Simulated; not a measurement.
## GaN (F-43m): In_Ga, q = −1

How does the lattice of GaN (F-43m) respond to In_Ga at charge −1, and which states lie at the filling edge? The model is a cell of 54 host atoms with 1 Ga taken out and 1 In put in.

Main program and level: unnamed code; plane-wave PAW DFT, r2SCAN; relaxation and single points of a defect supercell at fixed charge in a uniform background.

### Step 1. The starting structure

The cell holds 54 atoms: 26 Ga, 27 N and 1 In. Cell: a = 9.542 Å, b = 9.542 Å, c = 9.542 Å, α = 60.0°, β = 60.0°, γ = 60.0°. It derives from GaN (space group F-43m). Nearest the centre at fractional (0.333, 0.667, 0.667): In35 at 0.00 Å, N30 at 1.95 Å, N18 at 1.95 Å, N34 at 1.95 Å, N36 at 1.95 Å, Ga33 at 3.18 Å, Ga17 at 3.18 Å, Ga29 at 3.18 Å. The cell carries charge −1.

As a file:

```xyz
54
Lattice="0.0000 6.7473 6.7473 6.7473 0.0000 6.7473 6.7473 6.7473 0.0000" Properties=species:S:1:pos:R:3 pbc="T T T"
Ga    0.0000    0.0000    0.0000
N     1.1245    1.1245    1.1245
Ga    2.2491    2.2491    0.0000
N     3.3736    3.3736    1.1245
Ga    4.4982    4.4982    0.0000
N     5.6227    5.6227    1.1245
Ga    2.2491    0.0000    2.2491
N     3.3736    1.1245    3.3736
Ga    4.4982    2.2491    2.2491
N     5.6227    3.3736    3.3736
Ga    6.7473    4.4982    2.2491
N     7.8718    5.6227    3.3736
Ga    4.4982    0.0000    4.4982
N     5.6227    1.1245    5.6227
Ga    6.7473    2.2491    4.4982
N     7.8718    3.3736    5.6227
Ga    8.9964    4.4982    4.4982
N    10.1209    5.6227    5.6227
Ga    0.0000    2.2491    2.2491
N     1.1245    3.3736    3.3736
Ga    2.2491    4.4982    2.2491
N     3.3736    5.6227    3.3736
Ga    4.4982    6.7473    2.2491
N     5.6227    7.8718    3.3736
Ga    2.2491    2.2491    4.4982
N     3.3736    3.3736    5.6227
Ga    4.4982    4.4982    4.4982
N     5.6227    5.6227    5.6227
Ga    6.7473    6.7473    4.4982
N     7.8718    7.8718    5.6227
Ga    4.4982    2.2491    6.7473
N     5.6227    3.3736    7.8718
Ga    6.7473    4.4982    6.7473
N     7.8718    5.6227    7.8718
In    8.9964    6.7473    6.7473
N    10.1209    7.8718    7.8718
Ga    0.0000    4.4982    4.4982
N     1.1245    5.6227    5.6227
Ga    2.2491    6.7473    4.4982
N     3.3736    7.8718    5.6227
Ga    4.4982    8.9964    4.4982
N     5.6227   10.1209    5.6227
Ga    2.2491    4.4982    6.7473
N     3.3736    5.6227    7.8718
Ga    4.4982    6.7473    6.7473
N     5.6227    7.8718    7.8718
Ga    6.7473    8.9964    6.7473
N     7.8718   10.1209    7.8718
Ga    4.4982    4.4982    8.9964
N     5.6227    5.6227   10.1209
Ga    6.7473    6.7473    8.9964
N     7.8718    7.8718   10.1209
Ga    8.9964    8.9964    8.9964
N    10.1209   10.1209   10.1209
```

Screening for the image-charge correction: ε∞ = 6.00, ε0 = 10.56, computed on the host (DFPT, PBEsol, on the r2SCAN cell), and a cell off the functional's own equilibrium shifts the ionic part.

The cell's shortest repeat is 9.5 Å.

The run is spin-polarised, with the moment locked to 1 μB.

### Step 2. Relaxing the atoms, r2SCAN

Each atom starts 0.05 Å or so off its site in a random direction: a symmetric start keeps its symmetry, and would miss off-centre moves and Jahn–Teller distortions. Forces are taken on a 2×2×2 shifted mesh. The cell holds 1 electron more than the neutral one, with a uniform background that keeps it neutral on the whole. The electron count is odd, so at least one spin is unpaired; this run locks the moment at 1 μB.

The input, qm1_M1.relax/input.yaml:

```yaml
crystal:
  lattice:
    - [0.0, 6.74729083, 6.74729083]
    - [6.74729083, 0.0, 6.74729083]
    - [6.74729083, 6.74729083, 0.0]
  atoms:
    - { symbol: Ga, position: [0.0, 0.0, 0.0] }
    - { symbol: "N", position: [0.08333333, 0.08333333, 0.08333333] }
    - { symbol: Ga, position: [0.0, 0.0, 0.33333333] }
    - { symbol: "N", position: [0.08333333, 0.08333333, 0.41666667] }
    - { symbol: Ga, position: [0.0, 0.0, 0.66666667] }
    - { symbol: "N", position: [0.08333333, 0.08333333, 0.75] }
    - { symbol: Ga, position: [0.0, 0.33333333, 0.0] }
    - { symbol: "N", position: [0.08333333, 0.41666667, 0.08333333] }
    - { symbol: Ga, position: [0.0, 0.33333333, 0.33333333] }
    - { symbol: "N", position: [0.08333333, 0.41666667, 0.41666667] }
    - { symbol: Ga, position: [0.0, 0.33333333, 0.66666667] }
    - { symbol: "N", position: [0.08333333, 0.41666667, 0.75] }
    - { symbol: Ga, position: [0.0, 0.66666667, 0.0] }
    - { symbol: "N", position: [0.08333333, 0.75, 0.08333333] }
    - { symbol: Ga, position: [0.0, 0.66666667, 0.33333333] }
    - { symbol: "N", position: [0.08333333, 0.75, 0.41666667] }
    - { symbol: Ga, position: [0.0, 0.66666667, 0.66666667] }
    - { symbol: "N", position: [0.08333333, 0.75, 0.75] }
    - { symbol: Ga, position: [0.33333333, 0.0, 0.0] }
    - { symbol: "N", position: [0.41666667, 0.08333333, 0.08333333] }
    - { symbol: Ga, position: [0.33333333, 0.0, 0.33333333] }
    - { symbol: "N", position: [0.41666667, 0.08333333, 0.41666667] }
    - { symbol: Ga, position: [0.33333333, 0.0, 0.66666667] }
    - { symbol: "N", position: [0.41666667, 0.08333333, 0.75] }
    - { symbol: Ga, position: [0.33333333, 0.33333333, 0.0] }
    - { symbol: "N", position: [0.41666667, 0.41666667, 0.08333333] }
    - { symbol: Ga, position: [0.33333333, 0.33333333, 0.33333333] }
    - { symbol: "N", position: [0.41666667, 0.41666667, 0.41666667] }
    - { symbol: Ga, position: [0.33333333, 0.33333333, 0.66666667] }
    - { symbol: "N", position: [0.41666667, 0.41666667, 0.75] }
    - { symbol: Ga, position: [0.33333333, 0.66666667, 0.0] }
    - { symbol: "N", position: [0.41666667, 0.75, 0.08333333] }
    - { symbol: Ga, position: [0.33333333, 0.66666667, 0.33333333] }
    - { symbol: "N", position: [0.41666667, 0.75, 0.41666667] }
    - { symbol: In, position: [0.33333333, 0.66666667, 0.66666667] }
    - { symbol: "N", position: [0.41666667, 0.75, 0.75] }
    - { symbol: Ga, position: [0.66666667, 0.0, 0.0] }
    - { symbol: "N", position: [0.75, 0.08333333, 0.08333333] }
    - { symbol: Ga, position: [0.66666667, 0.0, 0.33333333] }
    - { symbol: "N", position: [0.75, 0.08333333, 0.41666667] }
    - { symbol: Ga, position: [0.66666667, 0.0, 0.66666667] }
    - { symbol: "N", position: [0.75, 0.08333333, 0.75] }
    - { symbol: Ga, position: [0.66666667, 0.33333333, 0.0] }
    - { symbol: "N", position: [0.75, 0.41666667, 0.08333333] }
    - { symbol: Ga, position: [0.66666667, 0.33333333, 0.33333333] }
    - { symbol: "N", position: [0.75, 0.41666667, 0.41666667] }
    - { symbol: Ga, position: [0.66666667, 0.33333333, 0.66666667] }
    - { symbol: "N", position: [0.75, 0.41666667, 0.75] }
    - { symbol: Ga, position: [0.66666667, 0.66666667, 0.0] }
    - { symbol: "N", position: [0.75, 0.75, 0.08333333] }
    - { symbol: Ga, position: [0.66666667, 0.66666667, 0.33333333] }
    - { symbol: "N", position: [0.75, 0.75, 0.41666667] }
    - { symbol: Ga, position: [0.66666667, 0.66666667, 0.66666667] }
    - { symbol: "N", position: [0.75, 0.75, 0.75] }
  host:
    repeats: [3, 3, 3]
    atoms:
      - { symbol: Ga, position: [0.0, 0.0, 0.0] }
      - { symbol: "N", position: [0.25, 0.25, 0.25] }
total_charge: -1
basis:
  ecutwfc: 500
  xc_grid: 2
hamiltonian:
  xc: r2scan
  pseudopotentials: { kind: paw, paw: { folder: soft_1 } }
kpoints:
  mp_grid: { grid: [2, 2, 2], shift: [0.5, 0.5, 0.5] }
magnetization:
  spin_polarized: true
  initial_magnetization: 1
  spin_locking: { lock_magnetization: hard }
scf:
  occupations: { method: fixed }
  max_iter: 100
output:
  forces: true
  charged_corrections:
    epsilon: 6.0
    static_epsilon: 10.56
    defect_position: [0.333333, 0.666667, 0.666667]
relax:
  f_tol: 0.02
  max_steps: 80
  random_displacement: { amplitude: 0.05, seed: 853 }
checkpoint:
  write: "../qm1_M1.relax.run"
  compress: false
  write_wavefunctions: true
  write_every: 100000
```

On the command line:

```bash
> dft run input.yaml --threads 4 --pin off --max-ram 7536MiB --backend cpu --events-out ev --progress --plain --runs-dir out
```

Numbers of over 12 decimals in the logs are rounded to 6 here.

Output:

```text
[... repeated set-up lines and file paths are left out, and long positions are rounded to six places ...]
Warning: This run holds its total moment fixed (magnetization.spin_locking.lock_magnetization: hard) and mixes its density by anderson or broyden (scf.mixing.algorithm, typed or taken by auto). [...]
Engine: dft, aarch64-unknown-linux-gnu
Pseudopotentials: kind: paw
Pseudopotential: Ga, paw, valence charge 13, recommended cutoff 500 eV (meta_gga), soft_1/Ga.paw
Pseudopotential: N, paw, valence charge 5, recommended cutoff 500 eV (meta_gga), soft_1/N.paw
Pseudopotential: In, paw, valence charge 13, recommended cutoff 500 eV (meta_gga), soft_1/In.paw
Functional definition: r2SCAN
  parameter k0 = 0.174
  parameter k1 = 0.065
  parameter a1 = 4.9479
  exchange = r2scan_x(k0 = k0, k1 = k1, a1 = a1)
  correlation = r2scan_c
Crystal: 54 atoms, lattice volume = 614.353 Å³
Basis set: ecut = 500 eV, 15593 PW (Γ), exchange–correlation on 144×144×144 points (8 copies of the dense FFT grid, shifted against one another)
Bands: 298, of which v1, the nominal top of the filled ones, is band 244 counted from 1 (243 counted from 0)
Symmetry: 1 space group operations
k-points: 4 of 8 (time reversal used)
Non-local potential: Ga, projectors of the file, l = 0: 2, l = 1: 2, l = 2: 3, l = 3: 1
Non-local potential: N, projectors of the file, l = 0: 2, l = 1: 2, l = 2: 1
Non-local potential: In, projectors of the file, l = 0: 2, l = 1: 2, l = 2: 2, l = 3: 1
PAW form: soft (Blöchl's): semilocal exchange-correlation on the pseudo side does not see the compensation charge
PAW frozen core: Ga, regenerated for the run's functional (the file was generated under x = pbe(κ = 0.804, μ = 0.219515), c = pbe(β = 0.066725))
PAW frozen core: N, regenerated for the run's functional (the file was generated under x = pbe(κ = 0.804, μ = 0.219515), c = pbe(β = 0.066725))
PAW frozen core: In, regenerated for the run's functional (the file was generated under x = pbe(κ = 0.804, μ = 0.219515), c = pbe(β = 0.066725))
PAW one-centre angular grid: Ga, 590 points (default); XC on 160 Gauss nodes
PAW one-centre angular grid: N, 302 points (default); XC on 160 Gauss nodes
PAW one-centre angular grid: In, 590 points (default); XC on 160 Gauss nodes
Initial density: superposition of atomic densities (chi_scale 0.1, normalization cell, long waves kept (reshape's long-wave potential 0.05 eV rms))
Starting moments: Σ|m| = 1 μB on 54 of 54 sites
Initial wavefunctions: pseudopotential atomic-orbital guess
Functional: x = r2scan, c = r2scan; τ floored in thin density (d = 2e-4 eV/Å³)
SCF iter   1: F=—  HF=-114578.333695 eV  |F-HF|=—  |Δ(HF+E_count)|=         —  Δρ=5.59e-2 (↑5.40e-2 ↓5.59e-2)  dr2=6.51e1  dr2_τ=2.04e0  dr2_m=2.50e-2  M=1.000 μB ∫|m|=1.035 μB  β_m=1.20  ethr=3.10e-3  ⟨swp⟩=4.0  Hψ=6367  notcnv=0  defer=386
preconditioner: auto → Resta (q_TF=auto, 2.625 Å⁻¹)  ε∞=4.5  [insulator: Δε(μ)=0.589 eV  Ē_g=17.715 eV  n_scr=168 (ndim 8)  ℏωp=33.1 eV  f_vac=0.000  ε∞_Penn≈4.5]
spin=Collinear: Resta preconditioning applied to the charge; magnetization (m = ρ↑ − ρ↓) channel mixes plain (no charge-response kernel on spin).
SCF iter   2: F=—  HF=-114568.136982 eV  |F-HF|=—  |Δ(HF+E_count)|=    1.02e1  Δρ=3.50e-2 (↑3.50e-2 ↓3.45e-2)  dr2=2.28e1  dr2_τ=9.81e-2  dr2_m=6.42e-4  M=1.000 μB ∫|m|=1.072 μB  β_m=1.20  ethr=3.10e-3  ⟨swp⟩=2.0  Hψ=4086  notcnv=0  defer=399  κ⁻¹=1.0e0(r=1)
SCF iter   3: F=—  HF=-114566.653479 eV  |F-HF|=—  |Δ(HF+E_count)|=    1.48e0  Δρ=1.67e-2 (↑1.63e-2 ↓1.67e-2)  dr2=3.60e0  dr2_τ=2.18e-2  dr2_m=8.73e-4  M=1.000 μB ∫|m|=1.082 μB  β_m=1.20  ethr=3.10e-3  ⟨swp⟩=2.0  Hψ=3946  notcnv=0  defer=397  κ⁻¹=7.7e-2(r=2)
SCF iter   4: F=—  HF=-114566.797319 eV  |F-HF|=—  |Δ(HF+E_count)|=   1.44e-1  Δρ=9.56e-3 (↑9.56e-3 ↓9.36e-3)  dr2=1.17e0  dr2_τ=1.17e-2  dr2_m=2.06e-4  M=1.000 μB ∫|m|=1.080 μB  β_m=1.20  ethr=7.39e-4  ⟨swp⟩=2.0  Hψ=2490  notcnv=0  defer=409  κ⁻¹=9.5e-3(r=3)
SCF iter   5: F=—  HF=-114566.768052 eV  |F-HF|=—  |Δ(HF+E_count)|=   2.93e-2  Δρ=2.16e-3 (↑2.16e-3 ↓1.85e-3)  dr2=4.66e-2  dr2_τ=4.31e-4  dr2_m=3.78e-4  M=1.000 μB ∫|m|=1.078 μB  β_m=1.20  ethr=2.40e-4  ⟨swp⟩=3.0  Hψ=3948  notcnv=0  defer=417  κ⁻¹=1.8e-4(r=4)
SCF iter   6: F=—  HF=-114566.796372 eV  |F-HF|=—  |Δ(HF+E_count)|=   2.83e-2  Δρ=1.53e-3 (↑1.27e-3 ↓1.53e-3)  dr2=2.05e-2  dr2_τ=1.40e-4  dr2_m=2.04e-4  M=1.000 μB ∫|m|=1.087 μB  β_m=1.20  ethr=9.57e-6  ⟨swp⟩=3.0  Hψ=3996  notcnv=0  defer=420  κ⁻¹=1.8e-4(r=5)
SCF iter   7: F=—  HF=-114566.814867 eV  |F-HF|=—  |Δ(HF+E_count)|=   1.85e-2  Δρ=3.60e-4 (↑3.28e-4 ↓3.60e-4)  dr2=1.67e-3  dr2_τ=1.32e-5  dr2_m=1.48e-5  M=1.000 μB ∫|m|=1.088 μB  β_m=1.20  ethr=4.22e-6  ⟨swp⟩=2.0  Hψ=3957  notcnv=0  defer=420  κ⁻¹=7.7e-6(r=6)
SCF iter   8: F=—  HF=-114566.814453 eV  |F-HF|=—  |Δ(HF+E_count)|=   4.14e-4  Δρ=1.63e-4 (↑1.54e-4 ↓1.63e-4)  dr2=3.08e-4  dr2_τ=5.93e-6  dr2_m=1.68e-6  M=1.000 μB ∫|m|=1.083 μB  β_m=1.20  ethr=3.43e-7  ⟨swp⟩=2.0  Hψ=3886  notcnv=0  defer=401  κ⁻¹=6.0e-6(r=7)
SCF iter   9: F=—  HF=-114566.814545 eV  |F-HF|=—  |Δ(HF+E_count)|=   9.22e-5  Δρ=9.59e-5 (↑8.96e-5 ↓9.59e-5)  dr2=8.37e-5  dr2_τ=1.05e-6  dr2_m=7.01e-7  M=1.000 μB ∫|m|=1.083 μB  β_m=1.20  ethr=6.33e-8  ⟨swp⟩=2.2  Hψ=4143  notcnv=0  defer=417  κ⁻¹=1.7e-6(r=8)
[...]
relax step   4: F+E_penalty+E_count = -114568.97086140 eV  Δ(F+E_penalty+E_count) = -2.103e-6 eV  max|allowed force component| = 3.437e-2 eV/Å  Δτ_max = 0.0000 Å  (5 SCF iters, accepted)
[...]
relax step   5: F+E_penalty+E_count = -114568.97185748 eV  Δ(F+E_penalty+E_count) = -9.961e-4 eV  max|allowed force component| = 4.648e-3 eV/Å  Δτ_max = 0.0036 Å  (8 SCF iters, accepted)
NSCF: frozen V_eff on 4 k-points
the band table was solved once a step of the walk had ended and its energy, with any forces and stress, was formed, with the checks that follow a solve (9475 applications of the Hamiltonian). They found nothing against the state; [...]
iter 1 solved again at ethr=6.04e-12 eV; its pass at ethr=3.10e-3 eV (dr2=2.94e-8 eV) is discarded
SCF iter   1: F=—  HF=-114568.971857 eV  |F-HF|=—  |Δ(HF+E_count)|=         —  Δρ=1.11e-6 (↑1.11e-6 ↓1.11e-6)  dr2=2.94e-8  dr2_τ=1.33e-10  dr2_m=8.31e-11  M=1.000 μB ∫|m|=1.083 μB  β_m=1.20  ethr=6.04e-12  ⟨swp⟩=1.0  Hψ=6624  notcnv=0
SCF iter   2: F=-114568.971857 eV  HF=-114568.971857 eV  |F-HF|=2.35e-8  |Δ(HF+E_count)|=   2.44e-8  Δρ=8.47e-7 (↑8.39e-7 ↓8.47e-7)  dr2=1.74e-8  dr2_τ=7.71e-11  dr2_m=7.90e-12  M=1.000 μB ∫|m|=1.083 μB  ethr=6.04e-12  ⟨swp⟩=2.0  Hψ=4364  notcnv=0
SCF 6 converged in 2 iterations: F = -114568.971857 eV  dr2 = 1.74e-8
NSCF: frozen V_eff on 4 k-points
the band table was solved once a step of the walk had ended and its energy, with any forces and stress, was formed, with the checks that follow a solve (7111 applications of the Hamiltonian). They found nothing against the state; [...]
SCF converged after 2 iterations
Stability not checked: this state was not tested for a lower state beside it, because the mixer in use, unlike msr1, does not test its closes by its own steps (another_mixer; see scf.mixing.algorithm and scf.lower_state_search)
Magnetization: 1.0000 μB (244.0000 up, 243.0000 down)
Absolute magnetization: 1.0416 μB (∫|ρ↑−ρ↓|, with the PAW one-centre terms)
Spin contamination: 0.0003 ħ² per cell (⟨S²⟩ above its minimum at these occupations)
Per-site moments (μB) at R_I (Å): [(0.00238962, 0.803644), (0.018986, 0.803642), (0.00254901, 0.803642), [... 51 left out ...]
Free energy (F): -114568.971857 eV
Harris-Foulkes:  -114568.971857 eV  (|F-HF|=2.35e-8)
Internal energy: -114568.971857 eV  (E = F + TS)
E sigma→0 (E₀):  -114568.971857 eV
Fermi energy:    12.893362 (↑ 13.358281, ↓ 9.621934) eV
--- Per-component energies (eV) ---
  E_band       = -309.828250
  E_kinetic    = 6633.481266
  E_local      = -37734.779425  (includes V_loc(G=0)·N_el)
  E_nonlocal   = -1014.041984
  E_hartree    = 23747.942258
  E_xc         = -3219.319204
  E_vxc        = -3842.325230  (∫ρ·V_xc dr)
  E_paw        = -60041.369996  (= ΣΔE_a)
  E_vpaw       = -12059.258685  (= ΣTr[D̂ρ^β])
  E_aug_tail   = 0.000367  (compensation charges beyond the density's cutoff)
  E_vtau       = 211.210640  (kinetic-family band-sum trace: ∫τ·v_τ [+ j·A + Jᵃ·Aᵃ] dr)
  E_ewald      = -42924.072741
  E_core_change = -16.812399  (= ΣΔE_core)
  E_smearing   = -0.000000  (= −TS)
  E_closure    = 0.000000  (closes the sum)
  E_deformation_potential = -18.272438  (in the stress; not in F)
  Σ components = -114568.971857   (vs F -114568.971857, Δ=0.00e0)
--- Forces (eV/Å), atoms counted from 1 ---
  atom   1  Ga     0.00071935    -0.00016464    -0.00006618
  atom   2  N      0.00017212     0.00004660     0.00029682
  [... 14 atoms left out ...]
  atom  17  Ga     0.00120358    -0.00003631    -0.00122906
  atom  18  N      0.00141127    -0.00101657     0.00058177
  [... 6 atoms left out ...]
  atom  25  Ga     0.00078750     0.00045568     0.00059233
  [... 3 atoms left out ...]
  atom  29  Ga     0.00026899     0.00141368    -0.00049751
  atom  30  N     -0.00055734     0.00046403    -0.00009658
  [... 2 atoms left out ...]
  atom  33  Ga    -0.00145106    -0.00086626     0.00089078
  atom  34  N      0.00040985    -0.00054995     0.00129976
  atom  35  In    -0.00022162     0.00193790    -0.00154791
  atom  36  N      0.00313638     0.00145565     0.00353447
  [... 10 atoms left out ...]
  atom  47  Ga     0.00045740     0.00129695    -0.00072303
  [... 7 atoms left out ...]
  max |Σ_I F_I| component: 1.02e-2 eV/Å
--- Charged-cell corrections in eV (Makov–Payne, q = -1.000 e, ε = 10.560) ---
  F (periodic)     = -114568.971857  (uncorrected; the corrections below are reported, never added to it)
  E_corr1          = +0.231646  (monopole, q²α_M/2εL)
  F Makov-Payne    = -114568.740212  (F + E_corr1; no measured alignment; for a localised charge, not one spread in a band: unchecked)
  no potential alignment in this run, which stands beside a crystal: run the host's input off dft write-host-input, and read the two finished runs by dft place-levels (neither reads a slab, a wire or a sheet, whose cell leaves a vacuum)
--- Band table (eV; the first three rows and the last of 8) ---
  k-point 0 ↑: bands = ["-7.1252", "-6.6517", "-6.4676", "-6.4675", [... 290 left out ...] "19.0931", "19.2387", "20.2114", "20.2115"]
  k-point 1 ↑: bands = ["-6.9374", "-6.7773", "-6.6250", "-6.5383", [... 290 left out ...] "18.8377", "19.3100", "19.5308", "19.7947"]
  [... further k-points left out ...]
--- Relaxed structure (5 steps of the walk, 5 accepted, 0 SCFs on fresh bases) ---
  F+E_penalty+E_count = -114568.97185748 eV   max|allowed force component| = 4.648e-3 eV/Å
  atoms:
    - { symbol: Ga, position: [0.000402, -0.001442, -0.000372] }
    - { symbol: N, position: [0.083955, 0.081840, 0.082910] }
    [... 14 atoms left out ...]
    - { symbol: Ga, position: [-0.002329, 0.665347, 0.666414] }
    - { symbol: N, position: [0.064091, 0.755118, 0.756210] }
    [... 6 atoms left out ...]
    - { symbol: Ga, position: [0.333865, 0.329111, 0.002131] }
    [... 3 atoms left out ...]
    - { symbol: Ga, position: [0.333844, 0.329170, 0.666417] }
    - { symbol: N, position: [0.423626, 0.395590, 0.756208] }
    [... 2 atoms left out ...]
    - { symbol: Ga, position: [0.333841, 0.665351, 0.330245] }
    - { symbol: N, position: [0.423632, 0.755129, 0.396654] }
    - { symbol: In, position: [0.333710, 0.665220, 0.666267] }
    - { symbol: N, position: [0.423599, 0.755081, 0.756177] }
    [... 10 atoms left out ...]
    - { symbol: Ga, position: [0.669552, 0.329128, 0.666430] }
    [... 7 atoms left out ...]
```

Elapsed: 13 min, on 4 threads of Arm Neoverse V1, shared host; peak memory 6.1 GiB; 48 min of CPU time.

Step by step:

```
step  energy less that of the first step (eV)  largest force component (eV/Å)
   1                                   0.0000                          2.9055
   2                                  -1.7823                          0.8056
   3                                  -2.1561                          0.0343
   4                                  -2.1561                          0.0344
   5                                  -2.1571                          0.0046
```

The atoms that moved most (Å, from the sites as typed, ahead of the random displacement, the mean shift of all atoms taken out):

```
atom      dx      dy      dz  length
 N34  -0.088  -0.088   0.089   0.153
 N30  -0.088   0.089  -0.088   0.153
 N18   0.089  -0.088  -0.088   0.153
 N36   0.088   0.088   0.088   0.153
Ga31   0.018   0.018   0.002   0.025
Ga53   0.002   0.018   0.018   0.025
Ga25  -0.002   0.018  -0.018   0.025
Ga23   0.018   0.002   0.018   0.025
```

The largest force component ends at 0.0046 eV/Å, within the tolerance of 0.02 eV/Å. The energy fell by 2.16 eV, counted from the randomly displaced start.

Neighbours of In35 at the end:

```
atom  distance (Å)
 N34         2.101
 N18         2.101
 N30         2.101
 N36         2.101
Ga33         3.205
Ga17         3.205
Ga29         3.205
Ga21         3.206
 Ga5         3.206
Ga51         3.206
Ga47         3.206
Ga13         3.206
Ga25         3.206
Ga23         3.206
Ga53         3.207
Ga31         3.207
```

(Continued in part 2 of 2.)

[Logs are printed without paths, hosts, clocks, repeated set-up lines and the standing remarks that a program may print on its own settings, such as how far it seeks lower states.]

[Hosts, paths, dates, database ids (printed as entryN), source tags and the programs' standing remarks are cut or masked in the printed files.]

[A defect's name tells the site on which it was built; relaxed atoms can leave that site.]

[For some hosts the program warned that the k-mesh of the response run may be too coarse for force constants and the static dielectric constant; such warnings are not shown here.]
